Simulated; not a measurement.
## Charge state −1 of Cs_Al in AlN (F-43m)

Aim: the structure, spin and electronic states of Cs_Al in AlN (F-43m) with charge −1. The model is a cell of 54 host atoms with 1 Al taken out and 1 Cs put in.

Main program and level: unnamed code; plane-wave PAW DFT, r2SCAN; relaxation and single points of a defect supercell at fixed charge in a uniform background.

**1. The structure**

The cell holds 54 atoms: 26 Al, 27 N and 1 Cs. Cell: a = 9.269 Å, b = 9.269 Å, c = 9.269 Å, α = 60.0°, β = 60.0°, γ = 60.0°. It derives from AlN (space group F-43m). Nearest the centre at fractional (0.333, 0.667, 0.667): Cs35 at 0.00 Å, N34 at 1.89 Å, N30 at 1.89 Å, N18 at 1.89 Å, N36 at 1.89 Å, Al23 at 3.09 Å, Al31 at 3.09 Å, Al5 at 3.09 Å. The cell carries charge −1.

As a file:

```xyz
54
Lattice="0.0000 6.5542 6.5542 6.5542 0.0000 6.5542 6.5542 6.5542 0.0000" Properties=species:S:1:pos:R:3 pbc="T T T"
Al    0.0000    0.0000    0.0000
N     1.0924    1.0924    1.0924
Al    2.1847    2.1847    0.0000
N     3.2771    3.2771    1.0924
Al    4.3695    4.3695    0.0000
N     5.4618    5.4618    1.0924
Al    2.1847    0.0000    2.1847
N     3.2771    1.0924    3.2771
Al    4.3695    2.1847    2.1847
N     5.4618    3.2771    3.2771
Al    6.5542    4.3695    2.1847
N     7.6466    5.4618    3.2771
Al    4.3695    0.0000    4.3695
N     5.4618    1.0924    5.4618
Al    6.5542    2.1847    4.3695
N     7.6466    3.2771    5.4618
Al    8.7389    4.3695    4.3695
N     9.8313    5.4618    5.4618
Al    0.0000    2.1847    2.1847
N     1.0924    3.2771    3.2771
Al    2.1847    4.3695    2.1847
N     3.2771    5.4618    3.2771
Al    4.3695    6.5542    2.1847
N     5.4618    7.6466    3.2771
Al    2.1847    2.1847    4.3695
N     3.2771    3.2771    5.4618
Al    4.3695    4.3695    4.3695
N     5.4618    5.4618    5.4618
Al    6.5542    6.5542    4.3695
N     7.6466    7.6466    5.4618
Al    4.3695    2.1847    6.5542
N     5.4618    3.2771    7.6466
Al    6.5542    4.3695    6.5542
N     7.6466    5.4618    7.6466
Cs    8.7389    6.5542    6.5542
N     9.8313    7.6466    7.6466
Al    0.0000    4.3695    4.3695
N     1.0924    5.4618    5.4618
Al    2.1847    6.5542    4.3695
N     3.2771    7.6466    5.4618
Al    4.3695    8.7389    4.3695
N     5.4618    9.8313    5.4618
Al    2.1847    4.3695    6.5542
N     3.2771    5.4618    7.6466
Al    4.3695    6.5542    6.5542
N     5.4618    7.6466    7.6466
Al    6.5542    8.7389    6.5542
N     7.6466    9.8313    7.6466
Al    4.3695    4.3695    8.7389
N     5.4618    5.4618    9.8313
Al    6.5542    6.5542    8.7389
N     7.6466    7.6466    9.8313
Al    8.7389    8.7389    8.7389
N     9.8313    9.8313    9.8313
```

Screening for the image-charge correction: ε∞ = 4.64, ε0 = 8.51, computed on the host (DFPT, PBEsol, on the r2SCAN cell), and a cell off the functional's own equilibrium shifts the ionic part.

The cell's shortest repeat is 9.3 Å.

The total moment is held at 1 μB.

**2. Relaxing the atoms, r2SCAN**

Each atom starts 0.05 Å or so off its site in a random direction: a symmetric start keeps its symmetry, and would miss off-centre moves and Jahn–Teller distortions. Forces are taken at one point at (¼, ¼, ¼). The cell holds 1 electron more than the neutral one, with a uniform background that keeps it neutral on the whole. The electron count is odd, so at least one spin is unpaired; this run locks the moment at 1 μB.

Input file qm1_M1.relax/input.yaml:

```yaml
crystal:
  lattice:
    - [0.0, 6.55418986, 6.55418986]
    - [6.55418986, 0.0, 6.55418986]
    - [6.55418986, 6.55418986, 0.0]
  atoms:
    - { symbol: Al, position: [0.0, 0.0, 0.0] }
    - { symbol: "N", position: [0.08333333, 0.08333333, 0.08333333] }
    - { symbol: Al, position: [0.0, 0.0, 0.33333333] }
    - { symbol: "N", position: [0.08333333, 0.08333333, 0.41666667] }
    - { symbol: Al, position: [0.0, 0.0, 0.66666667] }
    - { symbol: "N", position: [0.08333333, 0.08333333, 0.75] }
    - { symbol: Al, position: [0.0, 0.33333333, 0.0] }
    - { symbol: "N", position: [0.08333333, 0.41666667, 0.08333333] }
    - { symbol: Al, position: [0.0, 0.33333333, 0.33333333] }
    - { symbol: "N", position: [0.08333333, 0.41666667, 0.41666667] }
    - { symbol: Al, position: [0.0, 0.33333333, 0.66666667] }
    - { symbol: "N", position: [0.08333333, 0.41666667, 0.75] }
    - { symbol: Al, position: [0.0, 0.66666667, 0.0] }
    - { symbol: "N", position: [0.08333333, 0.75, 0.08333333] }
    - { symbol: Al, position: [0.0, 0.66666667, 0.33333333] }
    - { symbol: "N", position: [0.08333333, 0.75, 0.41666667] }
    - { symbol: Al, position: [0.0, 0.66666667, 0.66666667] }
    - { symbol: "N", position: [0.08333333, 0.75, 0.75] }
    - { symbol: Al, position: [0.33333333, 0.0, 0.0] }
    - { symbol: "N", position: [0.41666667, 0.08333333, 0.08333333] }
    - { symbol: Al, position: [0.33333333, 0.0, 0.33333333] }
    - { symbol: "N", position: [0.41666667, 0.08333333, 0.41666667] }
    - { symbol: Al, position: [0.33333333, 0.0, 0.66666667] }
    - { symbol: "N", position: [0.41666667, 0.08333333, 0.75] }
    - { symbol: Al, position: [0.33333333, 0.33333333, 0.0] }
    - { symbol: "N", position: [0.41666667, 0.41666667, 0.08333333] }
    - { symbol: Al, position: [0.33333333, 0.33333333, 0.33333333] }
    - { symbol: "N", position: [0.41666667, 0.41666667, 0.41666667] }
    - { symbol: Al, position: [0.33333333, 0.33333333, 0.66666667] }
    - { symbol: "N", position: [0.41666667, 0.41666667, 0.75] }
    - { symbol: Al, position: [0.33333333, 0.66666667, 0.0] }
    - { symbol: "N", position: [0.41666667, 0.75, 0.08333333] }
    - { symbol: Al, position: [0.33333333, 0.66666667, 0.33333333] }
    - { symbol: "N", position: [0.41666667, 0.75, 0.41666667] }
    - { symbol: Cs, position: [0.33333333, 0.66666667, 0.66666667] }
    - { symbol: "N", position: [0.41666667, 0.75, 0.75] }
    - { symbol: Al, position: [0.66666667, 0.0, 0.0] }
    - { symbol: "N", position: [0.75, 0.08333333, 0.08333333] }
    - { symbol: Al, position: [0.66666667, 0.0, 0.33333333] }
    - { symbol: "N", position: [0.75, 0.08333333, 0.41666667] }
    - { symbol: Al, position: [0.66666667, 0.0, 0.66666667] }
    - { symbol: "N", position: [0.75, 0.08333333, 0.75] }
    - { symbol: Al, position: [0.66666667, 0.33333333, 0.0] }
    - { symbol: "N", position: [0.75, 0.41666667, 0.08333333] }
    - { symbol: Al, position: [0.66666667, 0.33333333, 0.33333333] }
    - { symbol: "N", position: [0.75, 0.41666667, 0.41666667] }
    - { symbol: Al, position: [0.66666667, 0.33333333, 0.66666667] }
    - { symbol: "N", position: [0.75, 0.41666667, 0.75] }
    - { symbol: Al, position: [0.66666667, 0.66666667, 0.0] }
    - { symbol: "N", position: [0.75, 0.75, 0.08333333] }
    - { symbol: Al, position: [0.66666667, 0.66666667, 0.33333333] }
    - { symbol: "N", position: [0.75, 0.75, 0.41666667] }
    - { symbol: Al, position: [0.66666667, 0.66666667, 0.66666667] }
    - { symbol: "N", position: [0.75, 0.75, 0.75] }
  host:
    repeats: [3, 3, 3]
    atoms:
      - { symbol: Al, position: [0.0, 0.0, 0.0] }
      - { symbol: "N", position: [0.25, 0.25, 0.25] }
total_charge: -1
basis:
  ecutwfc: 500
  xc_grid: 2
hamiltonian:
  xc: r2scan
  pseudopotentials: { kind: paw, paw: { folder: soft_1 } }
kpoints:
  mp_grid: { grid: [1, 1, 1], shift: [0.25, 0.25, 0.25] }
magnetization:
  spin_polarized: true
  initial_magnetization: 1
  spin_locking: { lock_magnetization: hard }
scf:
  occupations: { method: fixed }
  max_iter: 60
output:
  forces: true
  charged_corrections:
    epsilon: 4.64
    static_epsilon: 8.51
    defect_position: [0.333333, 0.666667, 0.666667]
relax:
  f_tol: 0.02
  max_steps: 80
  random_displacement: { amplitude: 0.05, seed: 3268 }
checkpoint:
  write: "../qm1_M1.relax.run"
  compress: false
  write_wavefunctions: true
  write_every: 100000
```

Run with:

```console
$ dft run input.yaml --threads 4 --pin off --max-ram 7536MiB --backend cpu --events-out ev --progress --plain --runs-dir out
```

Numbers of over 12 decimals in the logs are rounded to 6 here.

The log of the run:

```text
[... repeated set-up lines and file paths are left out, and long positions are rounded to six places ...]
Warning: This run holds its total moment fixed (magnetization.spin_locking.lock_magnetization: hard) and mixes its density by anderson or broyden (scf.mixing.algorithm, typed or taken by auto). [...]
Engine: dft, aarch64-unknown-linux-gnu
Pseudopotentials: kind: paw
Pseudopotential: Al, paw, valence charge 3, recommended cutoff 500 eV (meta_gga), soft_1/Al.paw
Pseudopotential: N, paw, valence charge 5, recommended cutoff 500 eV (meta_gga), soft_1/N.paw
Pseudopotential: Cs, paw, valence charge 9, recommended cutoff 500 eV (meta_gga), soft_1/Cs.paw
Functional definition: r2SCAN
  parameter k0 = 0.174
  parameter k1 = 0.065
  parameter a1 = 4.9479
  exchange = r2scan_x(k0 = k0, k1 = k1, a1 = a1)
  correlation = r2scan_c
Crystal: 54 atoms, lattice volume = 563.102 Å³
Basis set: ecut = 500 eV, 14331 PW (Γ), exchange–correlation on 144×144×144 points (8 copies of the dense FFT grid, shifted against one another)
Bands: 166, of which v1, the nominal top of the filled ones, is band 112 counted from 1 (111 counted from 0)
Symmetry: 1 space group operations
k-points: 1
Non-local potential: Al, projectors of the file, l = 0: 2, l = 1: 2, l = 2: 1
Non-local potential: N, projectors of the file, l = 0: 2, l = 1: 2, l = 2: 1
Non-local potential: Cs, projectors of the file, l = 0: 3, l = 1: 2, l = 2: 2, l = 3: 2
PAW form: soft (Blöchl's): semilocal exchange-correlation on the pseudo side does not see the compensation charge
PAW frozen core: Al, regenerated for the run's functional (the file was generated under x = pbe(κ = 0.804, μ = 0.219515), c = pbe(β = 0.066725))
PAW frozen core: N, regenerated for the run's functional (the file was generated under x = pbe(κ = 0.804, μ = 0.219515), c = pbe(β = 0.066725))
PAW frozen core: Cs, regenerated for the run's functional (the file was generated under x = pbe(κ = 0.804, μ = 0.219515), c = pbe(β = 0.066725))
PAW one-centre angular grid: Al, 302 points (default); XC on 160 Gauss nodes
PAW one-centre angular grid: N, 302 points (default); XC on 160 Gauss nodes
PAW one-centre angular grid: Cs, 302 points (default); XC on 160 Gauss nodes
Initial density: superposition of atomic densities (chi_scale 0.1, normalization cell, long waves kept (reshape's long-wave potential 0.08 eV rms))
Starting moments: Σ|m| = 1 μB on 54 of 54 sites
Initial wavefunctions: pseudopotential atomic-orbital guess
Functional: x = r2scan, c = r2scan; τ floored in thin density (d = 2e-4 eV/Å³)
SCF iter   1: F=—  HF=-30207.236596 eV  |F-HF|=—  |Δ(HF+E_count)|=         —  Δρ=6.72e-2 (↑6.72e-2 ↓6.60e-2)  dr2=1.31e2  dr2_τ=3.77e0  dr2_m=1.66e-1  M=1.000 μB ∫|m|=1.020 μB  β_m=1.20  ethr=3.10e-3  ⟨swp⟩=5.0  Hψ=1146  notcnv=0  defer=102
preconditioner: auto → Resta (q_TF=auto, 2.338 Å⁻¹)  ε∞=3.4  [insulator: Δε(μ)=0.215 eV  Ē_g=15.141 eV  n_scr=112 (ndim 8)  ℏωp=23.3 eV  f_vac=0.000  ε∞_Penn≈3.4]
spin=Collinear: Resta preconditioning applied to the charge; magnetization (m = ρ↑ − ρ↓) channel mixes plain (no charge-response kernel on spin).
SCF iter   2: F=—  HF=-30182.714608 eV  |F-HF|=—  |Δ(HF+E_count)|=    2.45e1  Δρ=3.49e-2 (↑3.49e-2 ↓3.48e-2)  dr2=3.72e1  dr2_τ=2.72e-1  dr2_m=4.22e-3  M=1.000 μB ∫|m|=1.163 μB  β_m=1.20  ethr=3.10e-3  ⟨swp⟩=3.0  Hψ=586  notcnv=0  defer=103  κ⁻¹=1.0e0(r=1)
SCF iter   3: F=—  HF=-30178.311810 eV  |F-HF|=—  |Δ(HF+E_count)|=    4.40e0  Δρ=1.76e-2 (↑1.76e-2 ↓1.75e-2)  dr2=4.20e0  dr2_τ=4.72e-2  dr2_m=2.62e-3  M=1.000 μB ∫|m|=1.225 μB  β_m=1.20  ethr=3.10e-3  ⟨swp⟩=3.0  Hψ=585  notcnv=0  defer=101  κ⁻¹=6.6e-2(r=2)
SCF iter   4: F=—  HF=-30178.734912 eV  |F-HF|=—  |Δ(HF+E_count)|=   4.23e-1  Δρ=1.18e-2 (↑1.18e-2 ↓1.18e-2)  dr2=1.66e0  dr2_τ=2.29e-2  dr2_m=2.01e-4  M=1.000 μB ∫|m|=1.216 μB  β_m=1.20  ethr=1.88e-3  ⟨swp⟩=1.5  Hψ=350  notcnv=0  defer=104  κ⁻¹=6.8e-3(r=3)
SCF iter   5: F=—  HF=-30178.882850 eV  |F-HF|=—  |Δ(HF+E_count)|=   1.48e-1  Δρ=2.24e-3 (↑2.24e-3 ↓2.08e-3)  dr2=6.92e-2  dr2_τ=1.13e-3  dr2_m=7.40e-4  M=1.000 μB ∫|m|=1.197 μB  β_m=1.20  ethr=7.44e-4  ⟨swp⟩=3.0  Hψ=432  notcnv=0  defer=102  κ⁻¹=3.3e-4(r=4)
SCF iter   6: F=—  HF=-30178.888831 eV  |F-HF|=—  |Δ(HF+E_count)|=   5.98e-3  Δρ=8.34e-4 (↑8.05e-4 ↓8.34e-4)  dr2=9.48e-3  dr2_τ=1.80e-4  dr2_m=1.52e-4  M=1.000 μB ∫|m|=1.199 μB  β_m=1.20  ethr=3.10e-5  ⟨swp⟩=2.5  Hψ=432  notcnv=0  defer=105  κ⁻¹=1.3e-4(r=5)
SCF iter   7: F=—  HF=-30178.891717 eV  |F-HF|=—  |Δ(HF+E_count)|=   2.89e-3  Δρ=5.59e-4 (↑5.49e-4 ↓5.59e-4)  dr2=3.81e-3  dr2_τ=6.09e-5  dr2_m=7.78e-6  M=1.000 μB ∫|m|=1.197 μB  β_m=1.20  ethr=4.25e-6  ⟨swp⟩=2.0  Hψ=336  notcnv=0  defer=105  κ⁻¹=1.8e-5(r=6)
SCF iter   8: F=—  HF=-30178.892862 eV  |F-HF|=—  |Δ(HF+E_count)|=   1.14e-3  Δρ=2.10e-4 (↑2.10e-4 ↓2.02e-4)  dr2=5.72e-4  dr2_τ=8.71e-6  dr2_m=1.19e-5  M=1.000 μB ∫|m|=1.196 μB  β_m=1.20  ethr=1.71e-6  ⟨swp⟩=2.0  Hψ=400  notcnv=0  defer=105  κ⁻¹=5.8e-6(r=7)
SCF iter   9: F=—  HF=-30178.893167 eV  |F-HF|=—  |Δ(HF+E_count)|=   3.06e-4  Δρ=9.33e-5 (↑7.89e-5 ↓9.33e-5)  dr2=1.54e-4  dr2_τ=1.09e-6  dr2_m=2.23e-6  M=1.000 μB ∫|m|=1.196 μB  β_m=1.20  ethr=2.56e-7  ⟨swp⟩=2.0  Hψ=426  notcnv=0  defer=105  κ⁻¹=7.7e-7(r=8)
[...]
relax step  11: F+E_penalty+E_count = -30189.35913202 eV  Δ(F+E_penalty+E_count) = -2.718e-3 eV  max|allowed force component| = 4.495e-2 eV/Å  Δτ_max = 0.0223 Å  (11 SCF iters, accepted)
[...]
relax step  12: F+E_penalty+E_count = -30189.35940310 eV  Δ(F+E_penalty+E_count) = -2.711e-4 eV  max|allowed force component| = 1.250e-2 eV/Å  Δτ_max = 0.0043 Å  (8 SCF iters, accepted)
NSCF: frozen V_eff on 1 k-points
the band table was solved once a step of the walk had ended and its energy, with any forces and stress, was formed, with the checks that follow a solve (1848 applications of the Hamiltonian). They found nothing against the state; [...]
iter 1 solved again at ethr=6.29e-12 eV; its pass at ethr=3.10e-3 eV (dr2=1.40e-8 eV) is discarded
SCF iter   1: F=—  HF=-30189.359403 eV  |F-HF|=—  |Δ(HF+E_count)|=         —  Δρ=1.01e-6 (↑8.97e-7 ↓1.01e-6)  dr2=1.41e-8  dr2_τ=1.97e-10  dr2_m=4.42e-10  M=1.000 μB ∫|m|=1.207 μB  β_m=1.20  ethr=6.29e-12  ⟨swp⟩=1.0  Hψ=922  notcnv=0
SCF iter   2: F=-30189.359403 eV  HF=-30189.359403 eV  |F-HF|=2.46e-9  |Δ(HF+E_count)|=   2.73e-9  Δρ=6.42e-7 (↑6.29e-7 ↓6.42e-7)  dr2=6.45e-9  dr2_τ=6.57e-11  dr2_m=2.42e-11  M=1.000 μB ∫|m|=1.207 μB  ethr=6.29e-12  ⟨swp⟩=2.5  Hψ=646  notcnv=0
SCF 13 converged in 2 iterations: F = -30189.359403 eV  dr2 = 6.45e-9
NSCF: frozen V_eff on 1 k-points
the band table was solved once a step of the walk had ended and its energy, with any forces and stress, was formed, with the checks that follow a solve (1276 applications of the Hamiltonian). They found nothing against the state; [...]
SCF converged after 2 iterations
Stability not checked: this state was not tested for a lower state beside it, because the mixer in use, unlike msr1, does not test its closes by its own steps (another_mixer; see scf.mixing.algorithm and scf.lower_state_search)
Magnetization: 1.0000 μB (112.0000 up, 111.0000 down)
Absolute magnetization: 1.2072 μB (∫|ρ↑−ρ↓|, with the PAW one-centre terms)
Spin contamination: 0.0074 ħ² per cell (⟨S²⟩ above its minimum at these occupations)
Per-site moments (μB) at R_I (Å): [(-5.61143106740127e-6, 0.779621), (-0.000268551, 0.780320), (-5.234153740815734e-6, 0.779654), [... 51 left out ...]
Free energy (F): -30189.359403 eV
Harris-Foulkes:  -30189.359403 eV  (|F-HF|=2.46e-9)
Internal energy: -30189.359403 eV  (E = F + TS)
E sigma→0 (E₀):  -30189.359403 eV
Fermi energy:    9.090276 (↑ 9.090276, ↓ 8.895493) eV
--- Per-component energies (eV) ---
  E_band       = 398.784099
  E_kinetic    = 4436.863021
  E_local      = -5714.627973  (includes V_loc(G=0)·N_el)
  E_nonlocal   = 1198.988251
  E_hartree    = 2151.127543
  E_xc         = -2753.482243
  E_vxc        = -3329.301655  (∫ρ·V_xc dr)
  E_paw        = -20951.321758  (= ΣΔE_a)
  E_vpaw       = -671.389959  (= ΣTr[D̂ρ^β])
  E_aug_tail   = -0.000167  (compensation charges beyond the density's cutoff)
  E_vtau       = 175.997534  (kinetic-family band-sum trace: ∫τ·v_τ [+ j·A + Jᵃ·Aᵃ] dr)
  E_ewald      = -8554.594897
  E_core_change = -2.311180  (= ΣΔE_core)
  E_smearing   = -0.000000  (= −TS)
  E_closure    = 0.000000  (closes the sum)
  E_deformation_potential = -17.863069  (in the stress; not in F)
  Σ components = -30189.359403   (vs F -30189.359403, Δ=0.00e0)
--- Forces (eV/Å), atoms counted from 1 ---
  atom   1  Al     0.00045217     0.00280399     0.00127693
  atom   2  N     -0.00152096    -0.00166558     0.00078207
  [... 2 atoms left out ...]
  atom   5  Al     0.00119038     0.00649798    -0.00246362
  [... 7 atoms left out ...]
  atom  13  Al    -0.00168048    -0.00229405     0.00709204
  [... 4 atoms left out ...]
  atom  18  N     -0.00106669    -0.00367709    -0.00729323
  [... 4 atoms left out ...]
  atom  23  Al     0.00366800     0.00107228    -0.00060294
  [... 6 atoms left out ...]
  atom  30  N      0.00384032    -0.00650336    -0.00666974
  atom  31  Al     0.00148398    -0.00174759     0.00093333
  [... 2 atoms left out ...]
  atom  34  N      0.00230489    -0.00992754    -0.00042205
  atom  35  Cs     0.00014211     0.01198477    -0.00628529
  atom  36  N      0.00227345    -0.00036797    -0.00200574
  [... 16 atoms left out ...]
  atom  53  Al     0.00356919     0.00360556     0.00394047
  [... 1 atom left out ...]
  max |Σ_I F_I| component: 2.71e-2 eV/Å
--- Charged-cell corrections in eV (Makov–Payne, q = -1.000 e, ε = 8.510) ---
  F (periodic)     = -30189.359403  (uncorrected; the corrections below are reported, never added to it)
  E_corr1          = +0.295917  (monopole, q²α_M/2εL)
  F Makov-Payne    = -30189.063486  (F + E_corr1; no measured alignment; for a localised charge, not one spread in a band: unchecked)
  no potential alignment in this run, which stands beside a crystal: run the host's input off dft write-host-input, and read the two finished runs by dft place-levels (neither reads a slab, a wire or a sheet, whose cell leaves a vacuum)
--- Band table (eV) ---
  k-point 0 ↑: bands = ["-12.8110", "-8.5337", "-7.9235", "-7.6860", [... 158 left out ...] "18.7225", "18.8120", "18.8606", "18.9731"]
  k-point 0 ↓: bands = ["-12.6540", "-8.5077", "-7.8249", "-7.4832", [... 158 left out ...] "18.7342", "18.8151", "18.8765", "18.9842"]
--- Relaxed structure (12 steps of the walk, 11 accepted, 0 SCFs on fresh bases) ---
  F+E_penalty+E_count = -30189.35940310 eV   max|allowed force component| = 1.250e-2 eV/Å
  atoms:
    - { symbol: Al, position: [4.077509874603804e-5, 0.000468, -0.001956] }
    - { symbol: N, position: [0.083683, 0.083717, 0.082743] }
    [... 2 atoms left out ...]
    - { symbol: Al, position: [-0.003918, 0.004340, 0.665974] }
    [... 7 atoms left out ...]
    - { symbol: Al, position: [-0.006400, 0.671378, 0.000110] }
    [... 4 atoms left out ...]
    - { symbol: N, position: [0.029807, 0.773703, 0.764621] }
    [... 4 atoms left out ...]
    - { symbol: Al, position: [0.334168, 0.000500, 0.667146] }
    [... 6 atoms left out ...]
    - { symbol: N, position: [0.447974, 0.327987, 0.780686] }
    - { symbol: Al, position: [0.334552, 0.670283, -0.000635] }
    [... 2 atoms left out ...]
    - { symbol: N, position: [0.431586, 0.773400, 0.363175] }
    - { symbol: Cs, position: [0.341652, 0.628763, 0.675318] }
    - { symbol: N, position: [0.431954, 0.768781, 0.764978] }
    [... 16 atoms left out ...]
    - { symbol: Al, position: [0.666297, 0.670287, 0.667544] }
    [... 1 atom left out ...]
```

Elapsed: 4.2 min, on 4 threads of Arm Neoverse V1, shared host; peak memory 1.9 GiB.

Step by step:

```
step  energy less that of the first step (eV)  largest force component (eV/Å)
   1                                   0.0000                          7.4039
   2                                  -6.5401                          4.3831
   3                                  -9.7405                          1.3841
   4                                 -10.2964                          0.3907
   5                                 -10.3506                          0.3141
   6                                 -10.3913                          0.5462
   7                                 -10.4417                          0.3822
   8                                 -10.4455                          0.4212
   9                                 -10.4632                          0.0822
  10                                 -10.4470                          0.2788
  11                                 -10.4659                          0.0449
  12                                 -10.4662                          0.0125
```

Relaxation step 10 was tried and not accepted.

The atoms that moved most (Å, from the sites as typed, ahead of the random displacement, the mean shift of all atoms taken out):

| atom | dx | dy | dz | length |
| --- | --- | --- | --- | --- |
| N30 | -0.374 | 0.406 | -0.372 | 0.665 |
| N18 | 0.258 | -0.255 | -0.191 | 0.410 |
| N34 | -0.191 | -0.253 | 0.256 | 0.407 |
| N36 | 0.228 | 0.198 | 0.228 | 0.378 |
| Cs35 | -0.185 | 0.111 | -0.190 | 0.287 |
| Al47 | -0.070 | 0.074 | 0.010 | 0.102 |
| Al25 | 0.008 | 0.074 | -0.069 | 0.102 |
| Al29 | -0.071 | 0.008 | -0.070 | 0.100 |

The largest force component ends at 0.0125 eV/Å, within the tolerance of 0.02 eV/Å. The energy fell by 10.47 eV, counted from the randomly displaced start.

Neighbours of Cs35 at the end:

```
atom  distance (Å)
 N30         2.278
 N18         2.384
 N34         2.385
 N36         2.436
Al29         2.926
Al25         2.986
Al47         2.989
Al17         3.086
Al33         3.088
Al13         3.135
Al51         3.140
```

[end of part 1 of 2]

[Logs are printed without paths, hosts, clocks, repeated set-up lines and the standing remarks that a program may print on its own settings, such as how far it seeks lower states.]

[Hosts, paths, dates, database ids (printed as entryN), source tags and the programs' standing remarks are cut or masked in the printed files.]

[A defect's name tells the site on which it was built; relaxed atoms can leave that site.]

[For some hosts the program warned that the k-mesh of the response run may be too coarse for force constants and the static dielectric constant; such warnings are not shown here.]
